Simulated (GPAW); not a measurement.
# RbBH4: convergence and level of theory in optics, part 2 of 2

Aim: to see which settings the spectrum of RbBH4 depends on, and what each costs.

GPAW 26.7.0; DFT, LDA, plane-wave PAW (GPAW data sets), scalar-relativistic, RPA, optical limit.

So far, electronic dielectric constant ε∞, mean over x, y and z (by symmetry where fewer were run): step 4 (dielectric function, RPA) 2.89.

### 8. Fewer bands

Transitions reach only as high as the empty bands summed, and the bands left out also lower the static response.

Input file df.py:

```python
from gpaw.response.df import DielectricFunction

df = DielectricFunction('full.gpw', frequencies={'type': 'nonlinear', 'domega0': 0.03, 'omega2': 8},
                        ecut=50,
                        eta=0.1,
                        nbands=14,
                        txt='df.txt')
for direction in ['x']:
    df.get_dielectric_function(xc='RPA', direction=direction, filename=f'df_{direction}.csv')
```

On the command line:

```
OMP_NUM_THREADS=1 python df.py
```

The log of the run:

```text
Using integrator: PointIntegrator
NonLinearFrequencyDescriptor(from 0.000 to 37.778 eV, 427 points)
Nonperiodic BCs:  [False False False]
Using integrator: PointIntegrator
NonLinearFrequencyDescriptor(from 0.000 to 37.778 eV, 427 points)
Nonperiodic BCs:  [False False False]

Calculating chi0 body with:
    Ground state adapter containing:
    Number of spins: 1
    Number of kpoints: 512
    Number of irreducible kpoints: 105
    Number of completely occupied states: 8
    Number of partially occupied states: 8

    Linear response parametrization:
    q_c: [0.0, 0.0, 0.0]
[...]
Calculating chi0 optical extensions with:
    Ground state adapter containing:
    Number of spins: 1
    Number of kpoints: 512
    Number of irreducible kpoints: 105
    Number of completely occupied states: 8
    Number of partially occupied states: 8

    Linear response parametrization:
    Number of frequency points: 427
    Planewave cutoff: 50.0
    Number of bands: 14
    Number of planewaves: 33
    Broadening (eta): 0.1
Integrating chi0 head and wings.

Symmetries of q_c:
    Direct symmetries (Uq -> q): 4
    Indirect symmetries (TUq -> q): 4
In total 8 allowed symmetries.

105 groups of equivalent kpoints. 79.4921875% reduction.

Integral kind: spectral function wings
```

It took 6 s on 1 thread of Intel Xeon Platinum 8488C (Sapphire Rapids), shared host; peak memory 0.23 GiB.

This step gave:

| Property | Result |
| --- | --- |
| electronic dielectric constant ε∞ along x | 2.701 |

The runs together. Table of Im ε by photon energy; read off at these points:

```tsv
photon energy (eV)	base run	fewer bands
0.0	0	0
1.0	0.00380	0.00374
2.0	0.00831	0.00820
3.0	0.0147	0.0146
4.0	0.0267	0.0265
5.0	0.0806	0.0809
6.0	0.736	0.740
7.0	0.899	0.900
8.0	3.21	-
8.5	4.16	-
9.0	3.56	-
9.2	3.96	-
10.0	4.12	-
10.4	4.56	-
11.0	3.10	-
11.3	3.48	-
12.0	2.55	-
13.0	1.46	-
14.0	1.51	-
14.5	1.99	-
15.0	1.76	-
16.0	1.85	-
17.0	1.82	-
18.0	1.03	-
19.0	1.09	-
```

ε∞ along x goes from 2.93 to 2.70, at about the same cost with the bands' step included (this step alone took 6 s, against 8.1 s). The two runs hold different numbers of directions, so their times don't compare closely.

### 9. Local-field cutoff, 20 eV

Local fields come from the short-wavelength part of the response; the cutoff sets how many plane waves describe it.

Input file df.py:

```python
from gpaw.response.df import DielectricFunction

df = DielectricFunction('full.gpw', frequencies={'type': 'nonlinear', 'domega0': 0.03, 'omega2': 8},
                        ecut=20,
                        eta=0.1,
                        nbands=28,
                        txt='df.txt')
for direction in ['z']:
    df.get_dielectric_function(xc='RPA', direction=direction, filename=f'df_{direction}.csv')
```

On the command line:

```
OMP_NUM_THREADS=1 python df.py
```

The log of the run:

```text
Using integrator: PointIntegrator
NonLinearFrequencyDescriptor(from 0.000 to 52.646 eV, 472 points)
Nonperiodic BCs:  [False False False]
Using integrator: PointIntegrator
NonLinearFrequencyDescriptor(from 0.000 to 52.646 eV, 472 points)
Nonperiodic BCs:  [False False False]

Calculating chi0 body with:
    Ground state adapter containing:
    Number of spins: 1
    Number of kpoints: 512
    Number of irreducible kpoints: 105
    Number of completely occupied states: 8
    Number of partially occupied states: 8

    Linear response parametrization:
    q_c: [0.0, 0.0, 0.0]
[...]
Calculating chi0 optical extensions with:
    Ground state adapter containing:
    Number of spins: 1
    Number of kpoints: 512
    Number of irreducible kpoints: 105
    Number of completely occupied states: 8
    Number of partially occupied states: 8

    Linear response parametrization:
    Number of frequency points: 472
    Planewave cutoff: 20.0
    Number of bands: 28
    Number of planewaves: 7
    Broadening (eta): 0.1
Integrating chi0 head and wings.

Symmetries of q_c:
    Direct symmetries (Uq -> q): 4
    Indirect symmetries (TUq -> q): 4
In total 8 allowed symmetries.

105 groups of equivalent kpoints. 79.4921875% reduction.

Integral kind: spectral function wings
```

Wall time 8 s (1 thread); peak memory 0.21 GiB.

Read-outs, printed or worked out from the files:

* main peak of Im epsilon, E along z: 9.415 eV
* electronic dielectric constant ε∞ along z: 3.137

The local-field cutoff is low, so local fields may not be converged.

The runs together. The Im ε by photon energy; read off at these points:

```tsv
photon energy (eV)	base run	local-field cutoff, 20 eV
0.00	0	0
0.50	0.00160	0.00193
1.00	0.00325	0.00392
1.50	0.00501	0.00605
2.00	0.00697	0.00842
2.50	0.00922	0.0111
3.00	0.0119	0.0144
3.50	0.0152	0.0184
4.00	0.0195	0.0235
4.50	0.0254	0.0307
5.00	0.0345	0.0415
5.50	0.0533	0.0632
6.00	0.134	0.153
6.50	0.304	0.359
7.00	0.847	0.999
7.50	1.20	1.44
8.00	1.51	1.88
8.50	3.03	3.88
9.00	4.81	6.20
9.42	6.00	7.17
9.50	5.92	6.89
10.00	4.48	5.38
10.50	4.99	5.92
11.00	2.87	3.07
11.50	2.46	2.66
12.00	1.62	1.77
12.50	1.30	1.50
13.00	1.45	1.79
13.50	1.27	1.72
14.00	1.16	1.92
14.50	1.65	3.10
15.00	2.09	3.27
15.25	2.45	2.77
15.50	2.02	2.37
16.00	1.73	1.93
16.50	1.74	2.23
17.00	1.62	1.80
17.50	1.19	1.43
18.00	1.31	1.52
18.50	1.15	1.26
19.00	1.05	1.26
19.50	1.13	1.30
```

ε∞ along z goes from 2.83 to 3.14 and the main peak along z goes from 9.45 to 9.42 eV, at about the same cost with the bands' step included (this step alone took 8 s, against 8.1 s). The two runs hold different numbers of directions, so their times don't compare closely.

### 10. Runs side by side

Missteps, static runs and runs along another axis are left out of this table.

Times include the step that made the bands; memory is that of the last step alone.

Times are for 1 thread of Intel Xeon Platinum 8488C (Sapphire Rapids), shared host. Results by setting:

```tsv
no.	run	electronic dielectric constant ε∞ along x	time	memory (GiB)
1	dielectric function, RPA	2.927	52 s	0.23
2	broadening, 0.5 eV	2.923	51 s	0.23
3	long-range kernel, α = 0.8 with scissors of 1 eV	3.010	51 s	0.23
4	fewer bands	2.701	50 s	0.23
```

### 11. Summary of results

```yaml
electronic_dielectric_constant_eps_infinity_mean_over_x_y_and_z_by_symmetry_where_fewer_were_run_rpa: 2.89
main_peak_of_im_epsilon_first_axis: 10.3 eV
```

**Reading.** ε∞, missteps apart, moves most in “local-field cutoff, 20 eV, E ∥ z” (+11 %), “fewer bands, E ∥ x” (-8 %) and “long-range kernel, α = 0.8 with scissors of 1 eV, E ∥ x” (+3 %). It changes by under 1 % in “broadening, 0.5 eV, E ∥ x”. On the mesh the gap is 4.89 eV and the least direct gap 5.04 eV, so on this mesh the band edges lie at different points. Across the runs of step 10 the electronic dielectric constant ε∞ along x runs from 2.70 (fewer bands) to 3.01 (long-range kernel, α = 0.8 with scissors of 1 eV). In the base spectrum excitons and phonon-assisted transitions are missing; LDA gaps are as a rule too small, which pulls the onset down and ε∞ up. Long-range and bootstrap kernels model the attraction of electron and hole only roughly. The sum runs over mesh points, so small or evenly spaced maxima can still be ripples of the mesh. Besides steps told in other documents, this task had 1 run with a known fault of program or setting; those not told in a step above aren't shown.

[Machine, clock and banner lines and Python warnings are left out of the logs.]

[Logs are printed without paths, hosts, clocks, repeated set-up lines and the standing remarks that a program may print on its own settings, such as how far it seeks lower states.]

[Hosts, paths, dates, database ids (printed as entryN), source tags and the programs' standing remarks are cut or masked in the printed files.]
